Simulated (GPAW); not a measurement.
Computed results, one entry a study.

```
Core-hole calculation of the Mo L₃ edge in Na2MoO4 (C2/c)
1.0
     3.17479   -6.31938    0.00000
     3.17479    6.31938    0.00000
    -3.17040    0.00000    5.14341
Mo Na O
2 4 8
Direct
  0.87494 0.12506 0.75000
  0.12506 0.87494 0.25000
  0.19443 0.44466 0.38800
  0.55534 0.80557 0.11200
  0.44466 0.19443 0.88800
  0.80557 0.55534 0.61200
  0.14922 0.74425 0.45945
  0.78481 0.68996 0.04061
  0.25575 0.85078 0.04055
  0.31004 0.21519 0.45939
  0.21519 0.31004 0.95939
  0.85078 0.25575 0.54055
  0.74425 0.14922 0.95945
  0.68996 0.78481 0.54061
# method: X-ray absorption from dipole matrix elements to empty bands, plane-wave PAW LDA (and 1 further level or step)
# program: GPAW 26.7.0
# settings of one run: absorber element Mo, edge L3, core hole FCH, cutoff 500 eV, 3×3×3 k-mesh, smearing width 0.02 eV, charge keyword 0 e, hole distance 6.042 Å, k mesh spectrum 3×3×3, empty bands 136, core width tabulated 1.78 eV
# cost: 7 runs, 6.1 min in all on 4 MPI ranks of Intel Xeon 6975P-C (Granite Rapids), shared host (the runs of this entry)
# notes: Only the L₃ part is meant: spin–orbit coupling of the core level isn’t computed and the L₂ copy isn’t added. The script folds with a Gaussian, whereas the core hole’s own line is a Lorentzian, so the onset is too steep and the first peak too high. The holes are only 6.0 Å apart, so the shape is probably not converged with cell size; no larger cell was run here. The mesh is coarse (0.42 Å⁻¹ between points), so small maxima may be mesh ripples. The structure is a computed Materials Project entry and may be a hypothetical form.
# absorber and edge: Mo L₃, atom 1 of the ground-state input (counted from 1)
# surroundings: 4 O at 1.77 Å (tetrahedral, site symmetry 2)
# highest intensity below 24 eV: 2.2 eV above the zero, height 5.09
```

[Logs are printed without paths, hosts, clocks, repeated set-up lines and the standing remarks that a program may print on its own settings, such as how far it seeks lower states.]

[Hosts, paths, dates, database ids (printed as entryN), source tags and the programs' standing remarks are cut or masked in the printed files.]

[Lists of maxima count a maximum above −3 eV only where it reaches 4 % of the highest in the window and stands out from its surroundings by 2 % of it (1.5 % where it reaches 55 %); shoulders and weaker maxima are passed over, and of the rest the first, up to two pre-edge ones and the few strongest are named.]
